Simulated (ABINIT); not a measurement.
# LiF (P6_3mc): G0W0 in ABINIT against the plane-wave cutoff

How does the gap of LiF (P6_3mc) converge in the plane-wave cutoff?

Program: ABINIT 10.8.3. Level of theory: LDA and many-body steps on it, plane waves. Results are calculated unless marked as measured.

## 1. The structure

Symmetry: P6_3mc, No. 186, hexagonal system. Conventional cell: a = 3.061 Å, b = 3.061 Å, c = 4.807 Å, α = 90.00°, β = 90.00°, γ = 120.00°. Li has 4 F at 1.85 to 1.86 Å nearest. Nearest to F lie 4 Li at 1.85 to 1.86 Å. Farther neighbours and most contacts between anions are not listed.

The cell and positions are those that the Materials Project relaxed with its own functionals (PBE, PBE+U or r2SCAN), kept fixed. This is not the form that LiF usually takes at ambient conditions.

## 2. Empty states on the mesh, 3×3×2 mesh, 81 bands

This step: ABINIT 10.8.3; DFT, LDA, plane waves, norm-conserving pseudopotentials.

The sums over transitions need many empty states on a uniform mesh; this step solves for them.

Contents of run.abi:

```
acell 3*1.0 Angstrom
rprim 
  3.060939817494 -0.000000000024 0.000000000000
  -1.530469908727 2.650851641417 0.000000000000
  0.000000000000 0.000000000000 4.807324570000
ntypat 2
znucl 3 9
natom 4
typat 1 1 2 2
xred 
  0.333333333333 0.666666666667 0.381154260000
  0.666666666667 0.333333333333 0.881154260000
  0.333333333333 0.666666666667 0.993843740000
  0.666666666667 0.333333333333 0.493843740000
pp_dirpath "pseudos"
pseudos "Li.upf, F.upf"
ecut 36
ngkpt 3 3 2
nshiftk 1
shiftk 0 0 0
kptopt 1
chksymbreak 0
irdden 1
istwfk *1
nband 81
prtvol 0
optdriver 6
gwr_task "HDIAGO"
paral_kgb 0
occopt 1
indata_prefix "in"
outdata_prefix "out"
tmpdata_prefix "tmp"
```

Started as:

```bash
$ OMP_NUM_THREADS=1 mpirun -n 4 abinit run.abi > log
```

Numbers of over 12 decimals in the logs are rounded to 6 here.

The log of the run:

```text
.Version 10.8.3 of ABINIT. v10.8.2 released Aug 2026.

 Symmetries : space group P6_3 m c (#186); Bravais hP (primitive hexag.)
[... echo of the input left out ...]
== DATASET  1 ==================================================================
-   mpi_nproc: 4, omp_nthreads: 1 (-1 if OMP is not activated)

--- !DatasetInfo
iteration_state: {dtset: 1, }
dimensions: {natom: 4, nkpt: 6, mband: 81, nsppol: 1, nspinor: 1, nspden: 1, mpw: 2730, }
cutoff_energies: {ecut:  36.0, pawecutdg:  -1.0, }
[...]
Direct band gap semiconductor
 Fundamental gap:     7.629 (eV)
   VBM:    -2.751 (eV) at k: [ 0.0000E+00,  0.0000E+00,  0.0000E+00]
   CBM:     4.878 (eV) at k: [ 0.0000E+00,  0.0000E+00,  0.0000E+00]
 Direct gap:         7.629 (eV) at k: [ 0.0000E+00,  0.0000E+00,  0.0000E+00]

== END DATASET(S) ==============================================================
================================================================================

 -outvars: echo values of variables after computation  --------
           etotal      0.0000000000E+00
            nband          81
             nkpt           6
          spgroup         186
 [... the other variables as echoed above ...]

 Calculation completed.
```

It took 27 s on 4 MPI ranks of Arm Neoverse V2, shared host; peak memory 1.8 GiB.

This step gave:

```
gap                                                           : 7.629 eV
k of the valence top                                          : 0, 0, 0
k of the conduction bottom                                    : 0, 0, 0
least direct gap                                              : 7.629 eV
k points computed                                             : 6
lowest point of the top converged band, above the valence top : 76.2285 eV
```

On this mesh the gap is 7.629 eV.

The density comes from a self-consistent run that is not shown.

## 3. Empty states on the mesh, 3×3×2 mesh, 30 bands

run.abi: that of step 2 with these lines changed.

```diff
@@ -16,3 +16,3 @@
 pseudos "Li.upf, F.upf"
-ecut 36
+ecut 22
 ngkpt 3 3 2
@@ -22,10 +22,10 @@
 chksymbreak 0
+iscf -2
 irdden 1
 istwfk *1
-nband 81
+nband 30
+nbdbuf 4
+tolwfr 1e-09
+nstep 60
 prtvol 0
-optdriver 6
-gwr_task "HDIAGO"
-paral_kgb 0
-occopt 1
 indata_prefix "in"
```

The log of the run:

```text
.Version 10.8.3 of ABINIT. v10.8.2 released Aug 2026.

 Symmetries : space group P6_3 m c (#186); Bravais hP (primitive hexag.)
[... echo of the input left out ...]
== DATASET  1 ==================================================================
-   mpi_nproc: 4, omp_nthreads: 1 (-1 if OMP is not activated)

--- !DatasetInfo
iteration_state: {dtset: 1, }
dimensions: {natom: 4, nkpt: 6, mband: 30, nsppol: 1, nspinor: 1, nspden: 1, mpw: 1314, }
cutoff_energies: {ecut:  22.0, pawecutdg:  -1.0, }
[...]
-0.10474   -0.10043    0.17739    0.33554    0.45690    0.57287    0.57287    0.61426
   0.61426    0.63760    0.76717    0.79189    0.79189    0.89402    0.89402    0.92588
   1.05189    1.05536    1.05536    1.13870    1.15548    1.15550
 prteigrs : prtvol=0 or 1, do not print more k-points.

== END DATASET(S) ==============================================================
================================================================================

 -outvars: echo values of variables after computation  --------
            nband          30
             nkpt           6
          spgroup         186
 [... the other variables as echoed above ...]

 Calculation completed.
```

Run time: 2.3 s. Hardware: 4 MPI ranks; peak memory 0.07 GiB.

Numbers from this step:

| Item | Value |
| --- | --- |
| gap | 7.560 eV |
| k of the valence top | 0, 0, 0 |
| k of the conduction bottom | 0, 0, 0 |
| least direct gap | 7.560 eV |
| k points computed | 6 |
| lowest point of the top converged band, above the valence top | 31.36 eV |

On this mesh the gap is 7.560 eV.

## 4. Empty states on the mesh, 3×3×2 mesh, 30 bands

run.abi: that of step 3 with these lines changed.

```diff
@@ -16,3 +16,3 @@
 pseudos "Li.upf, F.upf"
-ecut 22
+ecut 29
 ngkpt 3 3 2
```

The log of the run:

```text
.Version 10.8.3 of ABINIT. v10.8.2 released Aug 2026.

 Symmetries : space group P6_3 m c (#186); Bravais hP (primitive hexag.)
[... echo of the input left out ...]
== DATASET  1 ==================================================================
-   mpi_nproc: 4, omp_nthreads: 1 (-1 if OMP is not activated)

--- !DatasetInfo
iteration_state: {dtset: 1, }
dimensions: {natom: 4, nkpt: 6, mband: 30, nsppol: 1, nspinor: 1, nspden: 1, mpw: 1972, }
cutoff_energies: {ecut:  29.0, pawecutdg:  -1.0, }
[...]
-0.10646   -0.10094    0.17900    0.33439    0.45556    0.57229    0.57229    0.61248
   0.61248    0.63703    0.76621    0.79128    0.79128    0.89318    0.89318    0.92449
   1.04747    1.04747    1.05144    1.13278    1.14500    1.14504
 prteigrs : prtvol=0 or 1, do not print more k-points.

== END DATASET(S) ==============================================================
================================================================================

 -outvars: echo values of variables after computation  --------
            nband          30
             nkpt           6
          spgroup         186
 [... the other variables as echoed above ...]

 Calculation completed.
```

The job ended after 2.8 s (4 MPI ranks; peak memory 0.07 GiB).

Numbers from this step:

| Quantity | Value |
| --- | --- |
| gap | 7.618 eV |
| k of the valence top | 0, 0, 0 |
| k of the conduction bottom | 0, 0, 0 |
| least direct gap | 7.618 eV |
| k points computed | 6 |
| lowest point of the top converged band, above the valence top | 31.25 eV |

On this mesh the gap is 7.618 eV.

## 5. Empty states on the mesh, 3×3×2 mesh, 30 bands

run.abi: that of step 4 with these lines changed.

```diff
@@ -16,3 +16,3 @@
 pseudos "Li.upf, F.upf"
-ecut 29
+ecut 45
 ngkpt 3 3 2
```

The log of the run:

```text
.Version 10.8.3 of ABINIT. v10.8.2 released Aug 2026.

 Symmetries : space group P6_3 m c (#186); Bravais hP (primitive hexag.)
[... echo of the input left out ...]
== DATASET  1 ==================================================================
-   mpi_nproc: 4, omp_nthreads: 1 (-1 if OMP is not activated)

--- !DatasetInfo
iteration_state: {dtset: 1, }
dimensions: {natom: 4, nkpt: 6, mband: 30, nsppol: 1, nspinor: 1, nspden: 1, mpw: 3807, }
cutoff_energies: {ecut:  45.0, pawecutdg:  -1.0, }
[...]
-0.10666   -0.10106    0.17927    0.33403    0.45522    0.57214    0.57214    0.61215
   0.61215    0.63685    0.76605    0.79110    0.79110    0.89302    0.89302    0.92427
   1.04612    1.04612    1.05121    1.13149    1.14249    1.14249
 prteigrs : prtvol=0 or 1, do not print more k-points.

== END DATASET(S) ==============================================================
================================================================================

 -outvars: echo values of variables after computation  --------
            nband          30
             nkpt           6
          spgroup         186
 [... the other variables as echoed above ...]

 Calculation completed.
```

Run time: 4 s. Hardware: 4 MPI ranks; peak memory 0.27 GiB.

This step gave:

```
gap                                                           : 7.628 eV
k of the valence top                                          : 0, 0, 0
k of the conduction bottom                                    : 0, 0, 0
least direct gap                                              : 7.628 eV
k points computed                                             : 6
lowest point of the top converged band, above the valence top : 31.22 eV
```

On this mesh the gap is 7.628 eV.

## 6. Screening, 3×3×2 mesh, 26 bands, screening to 106.1 eV

The RPA dielectric matrix is built and inverted for each q.

This step: RPA screening on LDA, plane waves, norm-conserving pseudopotentials.

run.abi: that of step 5 with these lines changed.

```diff
@@ -16,3 +16,3 @@
 pseudos "Li.upf, F.upf"
-ecut 45
+ecut 22
 ngkpt 3 3 2
@@ -22,10 +22,11 @@
 chksymbreak 0
-iscf -2
-irdden 1
 istwfk *1
-nband 30
-nbdbuf 4
-tolwfr 1e-09
-nstep 60
-prtvol 0
+occopt 1
+irdwfk 1
+optdriver 3
+nband 26
+ecuteps 3.9
+inclvkb 2
+awtr 1
+symchi 1
 indata_prefix "in"
```

The log of the run:

```text
.Version 10.8.3 of ABINIT. v10.8.2 released Aug 2026.

 Symmetries : space group P6_3 m c (#186); Bravais hP (primitive hexag.)
[... echo of the input left out ...]
== DATASET  1 ==================================================================
-   mpi_nproc: 4, omp_nthreads: 1 (-1 if OMP is not activated)

--- !DatasetInfo
iteration_state: {dtset: 1, }
dimensions: {natom: 4, nkpt: 6, mband: 26, nsppol: 1, nspinor: 1, nspden: 1, mpw: 1314, }
cutoff_energies: {ecut:  22.0, pawecutdg:  -1.0, }
electrons: {nelect:   2.00000000E+01, charge:   0.00000000E+00, occopt:   1.00000000E+00, tsmear:   1.00000000E-02, }

 SCREENING: Calculation of the susceptibility and dielectric matrices

 Based on a program developped by R.W. Godby, V. Olevano, G. Onida, and L. Reining.
 Incorporated in ABINIT by V. Olevano, G.-M. Rignanese, and M. Torrent.
.Using double precision arithmetic ; gwpc =  8

[... cell and pseudopotentials left out ...]
--------------------------------------------------------------------------------

 ==== K-mesh for the wavefunctions ====
 Number of points in the irreducible wedge :     6
[... list of points left out ...]
 Together with 12 symmetry operations and time-reversal symmetry
 yields    18 points in the full Brillouin Zone.

 ==== Q-mesh for the screening function ====
 Number of points in the irreducible wedge :     6
[... list of points left out ...]
 Together with 12 symmetry operations and time-reversal symmetry
 yields    18 points in the full Brillouin Zone.

 setmesh: FFT mesh size selected  =    18x   18x   30
          total number of points  =         9720

 vcoul_init : cutoff-mode = AUXILIARY_FUNCTION
 q-points for optical limit:   1
     1)      0.000010    0.000020    0.000030

- screening: taking advantage of time-reversal symmetry
- Maximum band index for partially occupied states nbvw = 10
- Remaining bands to be divided among processors   nbcw = 16
- Number of bands treated by each node ~4

 Number of electrons calculated from density =   20.0000; Expected =   20.0000
 average of density, n =  0.075978
 r_s =    1.4647
 omega_plasma =   26.5889 [eV]

 calculating chi0 at frequencies [eV] :
  1    0.000000E+00    0.000000E+00
  2    0.000000E+00    2.658891E+01

--------------------------------------------------------------------------------
  q-point number  1        q = ( 0.000000, 0.000000, 0.000000) [r.l.u.]
--------------------------------------------------------------------------------
[... chi0 elements left out ...]
 For q-point:  0.000010 0.000020 0.000030
  dielectric constant =   1.8431
  dielectric constant without local fields =   1.9041

  Average fulfillment of the sum rule on Im[epsilon] for q-point    1 :     22.95  [%]
[... wings left out ...]
  q-point number  2        q = ( 0.333333, 0.000000, 0.000000) [r.l.u.]
--------------------------------------------------------------------------------
[... chi0 elements left out ...]
  Average fulfillment of the sum rule on Im[epsilon] for q-point    2 :     30.18  [%]

 [... 4 further q-points ...]
```

The job ended after 2 s (4 MPI ranks; peak memory 0.08 GiB).

This step gave:

```yaml
eps_infinity_with_local_fields_on_this_mesh_along_the_program_s_q_direction: 1.843
the_same_without_local_fields: 1.904
plasma_frequency: 26.59 eV
plane_waves_in_the_screening_matrix: 99
```

Local fields lower ε∞ by 3 %. On a Γ-centred mesh this coarse the value itself is usually too large, while a short band sum pulls it down.

## 7. 22 Ha

This step: G0W0 on LDA, plane waves, norm-conserving pseudopotentials.

run.abi: that of step 6 with these lines changed.

```diff
@@ -25,8 +25,15 @@
 irdwfk 1
-optdriver 3
+optdriver 4
 nband 26
+gwcalctyp 0
+ecutsigx 22
+symsigma 1
+nkptgw 1
+kptgw 
+  0.0000000000 0.0000000000 0.0000000000
+bdgw 
+  8 12
 ecuteps 3.9
-inclvkb 2
-awtr 1
-symchi 1
+irdscr 1
+ppmodel 1
 indata_prefix "in"
```

The log of the run:

```text
.Version 10.8.3 of ABINIT. v10.8.2 released Aug 2026.

 Symmetries : space group P6_3 m c (#186); Bravais hP (primitive hexag.)
[... echo of the input left out ...]
== DATASET  1 ==================================================================
-   mpi_nproc: 4, omp_nthreads: 1 (-1 if OMP is not activated)

--- !DatasetInfo
iteration_state: {dtset: 1, }
dimensions: {natom: 4, nkpt: 6, mband: 26, nsppol: 1, nspinor: 1, nspden: 1, mpw: 1314, }
cutoff_energies: {ecut:  22.0, pawecutdg:  -1.0, }
electrons: {nelect:   2.00000000E+01, charge:   0.00000000E+00, occopt:   1.00000000E+00, tsmear:   1.00000000E-02, }

 SIGMA: Calculation of the GW corrections

 Based on a program developped by R.W. Godby, V. Olevano, G. Onida, and L. Reining.
 Incorporated in ABINIT by V. Olevano, G.-M. Rignanese, and M. Torrent.
.Using double precision arithmetic ; gwpc =  8

[... cell and pseudopotentials left out ...]
--------------------------------------------------------------------------------

 ==== K-mesh for the wavefunctions ====
 Number of points in the irreducible wedge :     6
[... list of points left out ...]
 Together with 12 symmetry operations and time-reversal symmetry
 yields    18 points in the full Brillouin Zone.

 ==== Q-mesh for screening function ====
 Number of points in the irreducible wedge :     6
[... list of points left out ...]
 Together with 12 symmetry operations and time-reversal symmetry
 yields    18 points in the full Brillouin Zone.

 vcoul_init : cutoff-mode = AUXILIARY_FUNCTION
 q-points for optical limit:   1
     1)      0.000010    0.000020    0.000030
 setmesh: FFT mesh size selected  =    24x   24x   40
          total number of points  =        23040

 Number of electrons calculated from density =   20.0000; Expected =   20.0000
 average of density, n =  0.075978
 r_s =    1.4647
 omega_plasma =   26.5889 [eV]

 === KS Band Gaps ===
  >>>> For spin  1
   Minimum direct gap =   7.5598 [eV], located at k-point      :   0.0000  0.0000  0.0000
   Fundamental gap    =   7.5598 [eV], Top of valence bands at :   0.0000  0.0000  0.0000
                                       Bottom of conduction at :   0.0000  0.0000  0.0000
 SIGMA fundamental parameters:
 PLASMON POLE MODEL  1
 number of plane-waves for SigmaX                 1291
 number of plane-waves for SigmaC and W             99
 number of plane-waves for wavefunctions          1291
 number of bands                                    26
 number of independent spin polarizations            1
 number of spinorial components                      1
 number of k-points in IBZ                           6
 number of q-points in IBZ                           6
 number of symmetry operations                      12
 number of k-points in BZ                           18
 number of q-points in BZ                           18
 number of frequencies for dSigma/dE                 9
 frequency step for dSigma/dE [eV]                0.25
 number of omega for Sigma on real axis              0
 max omega for Sigma on real axis  [eV]           0.00
 zcut for avoiding poles [eV]                     0.10

 EPSILON^-1 parameters (SCR file):
 dimension of the eps^-1 matrix on file             99
 dimension of the eps^-1 matrix used                99
 number of plane-waves for wavefunctions          1291
 number of bands                                    26
 number of q-points in IBZ                           6
 number of frequencies                               2
 number of real frequencies                          1
 number of imag frequencies                          1

 matrix elements of self-energy operator (all in [eV])

 Perturbative Calculation

--- !SelfEnergy_ee
iteration_state: {dtset: 1, }
kpoint     : [   0.000,    0.000,    0.000, ]
spin       : 1
KS_gap     :    7.560
QP_gap     :   12.329
Delta_QP_KS:    4.769
data: !SigmaeeData |
     Band     E0 <VxcDFT>   SigX SigC(E0)      Z dSigC/dE  Sig(E)    E-E0       E
        8  -2.850 -22.177 -29.739   4.696   0.826  -0.210 -24.546  -2.369  -5.219
        9  -2.850 -22.177 -29.739   4.696   0.826  -0.210 -24.546  -2.369  -5.219
       10  -2.733 -22.339 -29.843   4.703   0.826  -0.211 -24.652  -2.313  -5.046
       11   4.827  -9.750  -4.809  -2.215   0.901  -0.110  -7.294   2.456   7.283
       12   9.131 -12.097  -6.508  -2.095   0.886  -0.129  -9.002   3.095  12.226

== END DATASET(S) ==============================================================
================================================================================

 -outvars: echo values of variables after computation  --------
           etotal      0.0000000000E+00
            nband          26
             nkpt           6
          spgroup         186
 [... the other variables as echoed above ...]

 Calculation completed.
```

Run time: 1.7 s. Hardware: 4 MPI ranks; peak memory 0.08 GiB; 6.3 s of CPU time.

This step gave:

| Quantity | Value |
| --- | --- |
| G0W0 gap on the points computed | 12.33 eV |
| starting gap on the mesh | 7.560 eV |
| k of the valence top | 0, 0, 0 |
| k of the conduction bottom | 0, 0, 0 |
| Z at the valence top | 0.826 |
| Z at the conduction bottom | 0.901 |
| least direct G0W0 gap on the computed points | 12.33 eV |

(Continued in part 2 of 2.)

[Paths, hosts, dates, memory and timing lines, banners, echoed tables and standing remarks are left out of the program output.]

[Logs are printed without paths, hosts, clocks, repeated set-up lines and the standing remarks that a program may print on its own settings, such as how far it seeks lower states.]

[Runs of the session that timed out or met a known fault of the program may be left out.]

[Hosts, paths, dates, database ids (printed as entryN), source tags and the programs' standing remarks are cut or masked in the printed files.]

[G0W0 gaps are taken among the corrected bands and points alone; a level outside them can change the order at an edge.]

[Where the unnamed code stands beside ABINIT at settings called matched, ABINIT's density can come from a denser mesh and the files from another edition; pairs whose starting gaps differed by over 0.03 eV were left out, so agreement reads better than it is.]
